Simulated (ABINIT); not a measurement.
# Ca2Ge (Fm-3m): G0W0 in ABINIT against the bands in the screening

How does the gap of Ca2Ge (Fm-3m) converge in the bands in the screening?

Main program and level: ABINIT 10.8.3; LDA and many-body steps on it, plane waves.

**1. The structure**

It takes space group Fm-3m (No. 225, cubic). Conventional cell: a = 7.187 Å, b = 7.187 Å, c = 7.187 Å, α = 90.00°, β = 90.00°, γ = 90.00°. Ca has 4 Ge at 3.11 Å nearest. Ge has 8 Ca at 3.11 Å nearest. Farther neighbours are not listed.

The cell and positions are those that the Materials Project relaxed with its own functionals (PBE, PBE+U or r2SCAN), kept fixed.

**2. Screening, 2×2×2 mesh, 25 bands, screening to 106.1 eV**

This step: ABINIT 10.8.3; RPA screening on LDA, plane waves, norm-conserving pseudopotentials.

The RPA dielectric matrix is built and inverted for each q.

run.abi

```
acell 3*1.0 Angstrom
rprim 
  -0.000000000000 3.593705330000 3.593705330000
  3.593705330000 -0.000000000000 3.593705330000
  3.593705330000 3.593705330000 -0.000000000000
ntypat 2
znucl 20 32
natom 3
typat 1 1 2
xred 
  0.750000000000 0.750000000000 0.750000000000
  0.250000000000 0.250000000000 0.250000000000
  0.000000000000 0.000000000000 0.000000000000
pp_dirpath "pseudos"
pseudos "Ca.upf, Ge.upf"
ecut 35
ngkpt 2 2 2
nshiftk 1
shiftk 0 0 0
kptopt 1
chksymbreak 0
istwfk *1
occopt 1
irdwfk 1
optdriver 3
nband 25
ecuteps 3.9
inclvkb 2
awtr 1
symchi 1
indata_prefix "in"
outdata_prefix "out"
tmpdata_prefix "tmp"
```

Launch:

```
> OMP_NUM_THREADS=1 mpirun -n 4 abinit run.abi > log
```

The program printed:

```text
.Version 10.8.3 of ABINIT. v10.8.2 released Aug 2026.

 Symmetries : space group Fm -3 m (#225); Bravais cF (face-center cubic)
[... echo of the input left out ...]
== DATASET  1 ==================================================================
-   mpi_nproc: 4, omp_nthreads: 1 (-1 if OMP is not activated)

--- !DatasetInfo
iteration_state: {dtset: 1, }
dimensions: {natom: 3, nkpt: 3, mband: 25, nsppol: 1, nspinor: 1, nspden: 1, mpw: 6230, }
cutoff_energies: {ecut:  35.0, pawecutdg:  -1.0, }
electrons: {nelect:   3.40000000E+01, charge:   0.00000000E+00, occopt:   1.00000000E+00, tsmear:   1.00000000E-02, }

 SCREENING: Calculation of the susceptibility and dielectric matrices

 Based on a program developped by R.W. Godby, V. Olevano, G. Onida, and L. Reining.
 Incorporated in ABINIT by V. Olevano, G.-M. Rignanese, and M. Torrent.
.Using double precision arithmetic ; gwpc =  8

[... cell and pseudopotentials left out ...]
--------------------------------------------------------------------------------

 ==== K-mesh for the wavefunctions ====
 Number of points in the irreducible wedge :     3
[... list of points left out ...]
 Together with 48 symmetry operations and time-reversal symmetry
 yields     8 points in the full Brillouin Zone.

 ==== Q-mesh for the screening function ====
 Number of points in the irreducible wedge :     3
[... list of points left out ...]
 Together with 48 symmetry operations and time-reversal symmetry
 yields     8 points in the full Brillouin Zone.

 setmesh: FFT mesh size selected  =    36x   36x   36
          total number of points  =        46656

 vcoul_init : cutoff-mode = AUXILIARY_FUNCTION
 q-points for optical limit:   1
     1)      0.000010    0.000020    0.000030

- screening: taking advantage of time-reversal symmetry
- Maximum band index for partially occupied states nbvw = 17
- Remaining bands to be divided among processors   nbcw = 8
- Number of bands treated by each node ~2

 Number of electrons calculated from density =   34.0000; Expected =   34.0000
 average of density, n =  0.054278
 r_s =    1.6384
 omega_plasma =   22.4734 [eV]

 calculating chi0 at frequencies [eV] :
  1    0.000000E+00    0.000000E+00
  2    0.000000E+00    2.247336E+01

--------------------------------------------------------------------------------
  q-point number  1        q = ( 0.000000, 0.000000, 0.000000) [r.l.u.]
--------------------------------------------------------------------------------
[... chi0 elements left out ...]
 For q-point:  0.000010 0.000020 0.000030
  dielectric constant =  60.6565
  dielectric constant without local fields =  83.3412

  Average fulfillment of the sum rule on Im[epsilon] for q-point    1 :     10.66  [%]
[... wings left out ...]
  q-point number  2        q = ( 0.500000, 0.000000, 0.000000) [r.l.u.]
--------------------------------------------------------------------------------
[... chi0 elements left out ...]
  Average fulfillment of the sum rule on Im[epsilon] for q-point    2 :     16.98  [%]

 [... 1 further q-points ...]
```

The job ended after 3.6 s (4 MPI ranks of Arm Neoverse V1, shared host; peak memory 0.57 GiB; 14 s of CPU time).

This step gave:

```
ε∞ with local fields, on this mesh, along the program's q direction : 60.66
the same without local fields                                       : 83.34
plasma frequency                                                    : 22.47 eV
plane waves in the screening matrix                                 : 259
```

Local fields lower ε∞ by 27 %. On a Γ-centred mesh this coarse the value itself is usually too large, while a short band sum pulls it down.

**3. 25 bands**

The self-energy is evaluated for the states that the input lists, and the levels follow from it, in one-shot runs by the linearised quasiparticle equation.

This step: G0W0 on LDA, plane waves, norm-conserving pseudopotentials.

run.abi, as its differences from that of step 2:

```diff
@@ -24,8 +24,17 @@
 irdwfk 1
-optdriver 3
-nband 25
+optdriver 4
+nband 55
+gwcalctyp 0
+ecutsigx 35
+symsigma 1
+nkptgw 2
+kptgw 
+  0.5000000000 0.5000000000 0.0000000000
+  0.0000000000 0.0000000000 0.0000000000
+bdgw 
+  16 19
+  15 20
 ecuteps 3.9
-inclvkb 2
-awtr 1
-symchi 1
+irdscr 1
+ppmodel 1
 indata_prefix "in"
```

The program printed:

```text
.Version 10.8.3 of ABINIT. v10.8.2 released Aug 2026.

 Symmetries : space group Fm -3 m (#225); Bravais cF (face-center cubic)
[... echo of the input left out ...]
== DATASET  1 ==================================================================
-   mpi_nproc: 4, omp_nthreads: 1 (-1 if OMP is not activated)

--- !DatasetInfo
iteration_state: {dtset: 1, }
dimensions: {natom: 3, nkpt: 3, mband: 55, nsppol: 1, nspinor: 1, nspden: 1, mpw: 6230, }
cutoff_energies: {ecut:  35.0, pawecutdg:  -1.0, }
electrons: {nelect:   3.40000000E+01, charge:   0.00000000E+00, occopt:   1.00000000E+00, tsmear:   1.00000000E-02, }

 SIGMA: Calculation of the GW corrections

 Based on a program developped by R.W. Godby, V. Olevano, G. Onida, and L. Reining.
 Incorporated in ABINIT by V. Olevano, G.-M. Rignanese, and M. Torrent.
.Using double precision arithmetic ; gwpc =  8

[... cell and pseudopotentials left out ...]
--------------------------------------------------------------------------------

 ==== K-mesh for the wavefunctions ====
 Number of points in the irreducible wedge :     3
[... list of points left out ...]
 Together with 48 symmetry operations and time-reversal symmetry
 yields     8 points in the full Brillouin Zone.

 ==== Q-mesh for screening function ====
 Number of points in the irreducible wedge :     3
[... list of points left out ...]
 Together with 48 symmetry operations and time-reversal symmetry
 yields     8 points in the full Brillouin Zone.

 vcoul_init : cutoff-mode = AUXILIARY_FUNCTION
 q-points for optical limit:   1
     1)      0.000010    0.000020    0.000030
 setmesh: FFT mesh size selected  =    54x   54x   54
          total number of points  =       157464

 Number of electrons calculated from density =   34.0000; Expected =   34.0000
 average of density, n =  0.054278
 r_s =    1.6384
 omega_plasma =   22.4734 [eV]

 === KS Band Gaps ===
  >>>> For spin  1
   Minimum direct gap =   0.5482 [eV], located at k-point      :   0.5000  0.5000  0.0000
   Fundamental gap    =   0.5482 [eV], Top of valence bands at :   0.5000  0.5000  0.0000
                                       Bottom of conduction at :   0.5000  0.5000  0.0000
 SIGMA fundamental parameters:
 PLASMON POLE MODEL  1
 number of plane-waves for SigmaX                 6183
 number of plane-waves for SigmaC and W            259
 number of plane-waves for wavefunctions          6183
 number of bands                                    55
 number of independent spin polarizations            1
 number of spinorial components                      1
 number of k-points in IBZ                           3
 number of q-points in IBZ                           3
 number of symmetry operations                      48
 number of k-points in BZ                            8
 number of q-points in BZ                            8
 number of frequencies for dSigma/dE                 9
 frequency step for dSigma/dE [eV]                0.25
 number of omega for Sigma on real axis              0
 max omega for Sigma on real axis  [eV]           0.00
 zcut for avoiding poles [eV]                     0.10

 EPSILON^-1 parameters (SCR file):
 dimension of the eps^-1 matrix on file            259
 dimension of the eps^-1 matrix used               259
 number of plane-waves for wavefunctions          6183
 number of bands                                    25
 number of q-points in IBZ                           3
 number of frequencies                               2
 number of real frequencies                          1
 number of imag frequencies                          1

 matrix elements of self-energy operator (all in [eV])

 Perturbative Calculation

--- !SelfEnergy_ee
iteration_state: {dtset: 1, }
kpoint     : [   0.500,    0.500,    0.000, ]
spin       : 1
KS_gap     :    0.548
QP_gap     :    1.494
Delta_QP_KS:    0.946
data: !SigmaeeData |
     Band     E0 <VxcDFT>   SigX SigC(E0)      Z dSigC/dE  Sig(E)    E-E0       E
       16   3.440 -10.703 -12.366   1.818   0.782  -0.279 -10.582   0.122   3.561
       17   3.440 -10.703 -12.366   1.818   0.782  -0.279 -10.582   0.122   3.561
       18   3.988  -8.170  -3.892  -2.892   0.770  -0.298  -7.102   1.068   5.055
       19   5.084 -10.729  -5.225  -3.319   0.760  -0.316  -9.069   1.660   6.743

--- !SelfEnergy_ee
iteration_state: {dtset: 1, }
kpoint     : [   0.000,    0.000,    0.000, ]
spin       : 1
KS_gap     :    1.561
QP_gap     :    2.093
Delta_QP_KS:    0.532
data: !SigmaeeData |
     Band     E0 <VxcDFT>   SigX SigC(E0)      Z dSigC/dE  Sig(E)    E-E0       E
       15   3.044 -10.949 -11.991   1.650   0.779  -0.284 -10.475   0.474   3.518
       16   3.044 -10.949 -11.991   1.650   0.779  -0.284 -10.475   0.474   3.518
       17   3.044 -10.949 -11.991   1.650   0.779  -0.284 -10.475   0.474   3.518
       18   4.606  -9.138  -4.890  -2.959   0.780  -0.282  -8.132   1.006   5.611
       19   5.251 -11.827  -5.754  -3.493   0.752  -0.330  -9.888   1.939   7.191
       20   5.251 -11.827  -5.754  -3.493   0.752  -0.330  -9.888   1.939   7.191

== END DATASET(S) ==============================================================
================================================================================

 -outvars: echo values of variables after computation  --------
           etotal      0.0000000000E+00
            nband          55
             nkpt           3
          spgroup         225
 [... the other variables as echoed above ...]

 Calculation completed.
```

Elapsed: 5.4 s, on 4 MPI ranks; peak memory 0.81 GiB; 21 s of CPU time.

This step gave:

| Item | Value |
| --- | --- |
| G0W0 gap on the points computed | 1.494 eV |
| starting gap on the mesh | 0.5483 eV |
| k of the valence top | 0.5, 0.5, 0 |
| k of the conduction bottom | 0.5, 0.5, 0 |
| Z at the valence top | 0.782 |
| Z at the conduction bottom | 0.77 |
| least direct G0W0 gap on the computed points | 1.494 eV |

The gap on the mesh goes from 0.55 eV to 1.49 eV, a correction of +0.95 eV.

**4. Screening, 2×2×2 mesh, 55 bands, screening to 106.1 eV**

This step: RPA screening on LDA, plane waves, norm-conserving pseudopotentials.

run.abi, as its differences from that of step 3:

```diff
@@ -24,17 +24,8 @@
 irdwfk 1
-optdriver 4
+optdriver 3
 nband 55
-gwcalctyp 0
-ecutsigx 35
-symsigma 1
-nkptgw 2
-kptgw 
-  0.5000000000 0.5000000000 0.0000000000
-  0.0000000000 0.0000000000 0.0000000000
-bdgw 
-  16 19
-  15 20
 ecuteps 3.9
-irdscr 1
-ppmodel 1
+inclvkb 2
+awtr 1
+symchi 1
 indata_prefix "in"
```

The program printed:

```text
.Version 10.8.3 of ABINIT. v10.8.2 released Aug 2026.

 Symmetries : space group Fm -3 m (#225); Bravais cF (face-center cubic)
[... echo of the input left out ...]
== DATASET  1 ==================================================================
-   mpi_nproc: 4, omp_nthreads: 1 (-1 if OMP is not activated)

--- !DatasetInfo
iteration_state: {dtset: 1, }
dimensions: {natom: 3, nkpt: 3, mband: 55, nsppol: 1, nspinor: 1, nspden: 1, mpw: 6230, }
cutoff_energies: {ecut:  35.0, pawecutdg:  -1.0, }
electrons: {nelect:   3.40000000E+01, charge:   0.00000000E+00, occopt:   1.00000000E+00, tsmear:   1.00000000E-02, }

 SCREENING: Calculation of the susceptibility and dielectric matrices

 Based on a program developped by R.W. Godby, V. Olevano, G. Onida, and L. Reining.
 Incorporated in ABINIT by V. Olevano, G.-M. Rignanese, and M. Torrent.
.Using double precision arithmetic ; gwpc =  8

[... cell and pseudopotentials left out ...]
--------------------------------------------------------------------------------

 ==== K-mesh for the wavefunctions ====
 Number of points in the irreducible wedge :     3
[... list of points left out ...]
 Together with 48 symmetry operations and time-reversal symmetry
 yields     8 points in the full Brillouin Zone.

 ==== Q-mesh for the screening function ====
 Number of points in the irreducible wedge :     3
[... list of points left out ...]
 Together with 48 symmetry operations and time-reversal symmetry
 yields     8 points in the full Brillouin Zone.

 setmesh: FFT mesh size selected  =    36x   36x   36
          total number of points  =        46656

 vcoul_init : cutoff-mode = AUXILIARY_FUNCTION
 q-points for optical limit:   1
     1)      0.000010    0.000020    0.000030

- screening: taking advantage of time-reversal symmetry
- Maximum band index for partially occupied states nbvw = 17
- Remaining bands to be divided among processors   nbcw = 38
- Number of bands treated by each node ~9

 Number of electrons calculated from density =   34.0000; Expected =   34.0000
 average of density, n =  0.054278
 r_s =    1.6384
 omega_plasma =   22.4734 [eV]

 calculating chi0 at frequencies [eV] :
  1    0.000000E+00    0.000000E+00
  2    0.000000E+00    2.247336E+01

--------------------------------------------------------------------------------
  q-point number  1        q = ( 0.000000, 0.000000, 0.000000) [r.l.u.]
--------------------------------------------------------------------------------
[... chi0 elements left out ...]
 For q-point:  0.000010 0.000020 0.000030
  dielectric constant =  63.6087
  dielectric constant without local fields =  84.3792

  Average fulfillment of the sum rule on Im[epsilon] for q-point    1 :     38.34  [%]
[... wings left out ...]
  q-point number  2        q = ( 0.500000, 0.000000, 0.000000) [r.l.u.]
--------------------------------------------------------------------------------
[... chi0 elements left out ...]
  Average fulfillment of the sum rule on Im[epsilon] for q-point    2 :     45.51  [%]

 [... 1 further q-points ...]
```

Wall time 6.1 s (4 MPI ranks); peak memory 0.7 GiB; 24 s of CPU time.

Numbers from this step:

| Property | Result |
| --- | --- |
| ε∞ with local fields, on this mesh, along the program's q direction | 63.61 |
| the same without local fields | 84.38 |
| plasma frequency | 22.47 eV |
| plane waves in the screening matrix | 259 |

[end of part 1 of 2]

[Paths, hosts, dates, memory and timing lines, banners, echoed tables and standing remarks are left out of the program output.]

[Logs are printed without paths, hosts, clocks, repeated set-up lines and the standing remarks that a program may print on its own settings, such as how far it seeks lower states.]

[Runs of the session that timed out or met a known fault of the program may be left out.]

[Hosts, paths, dates, database ids (printed as entryN), source tags and the programs' standing remarks are cut or masked in the printed files.]

[G0W0 gaps are taken among the corrected bands and points alone; a level outside them can change the order at an edge.]

[Where the unnamed code stands beside ABINIT at settings called matched, ABINIT's density can come from a denser mesh and the files from another edition; pairs whose starting gaps differed by over 0.03 eV were left out, so agreement reads better than it is.]
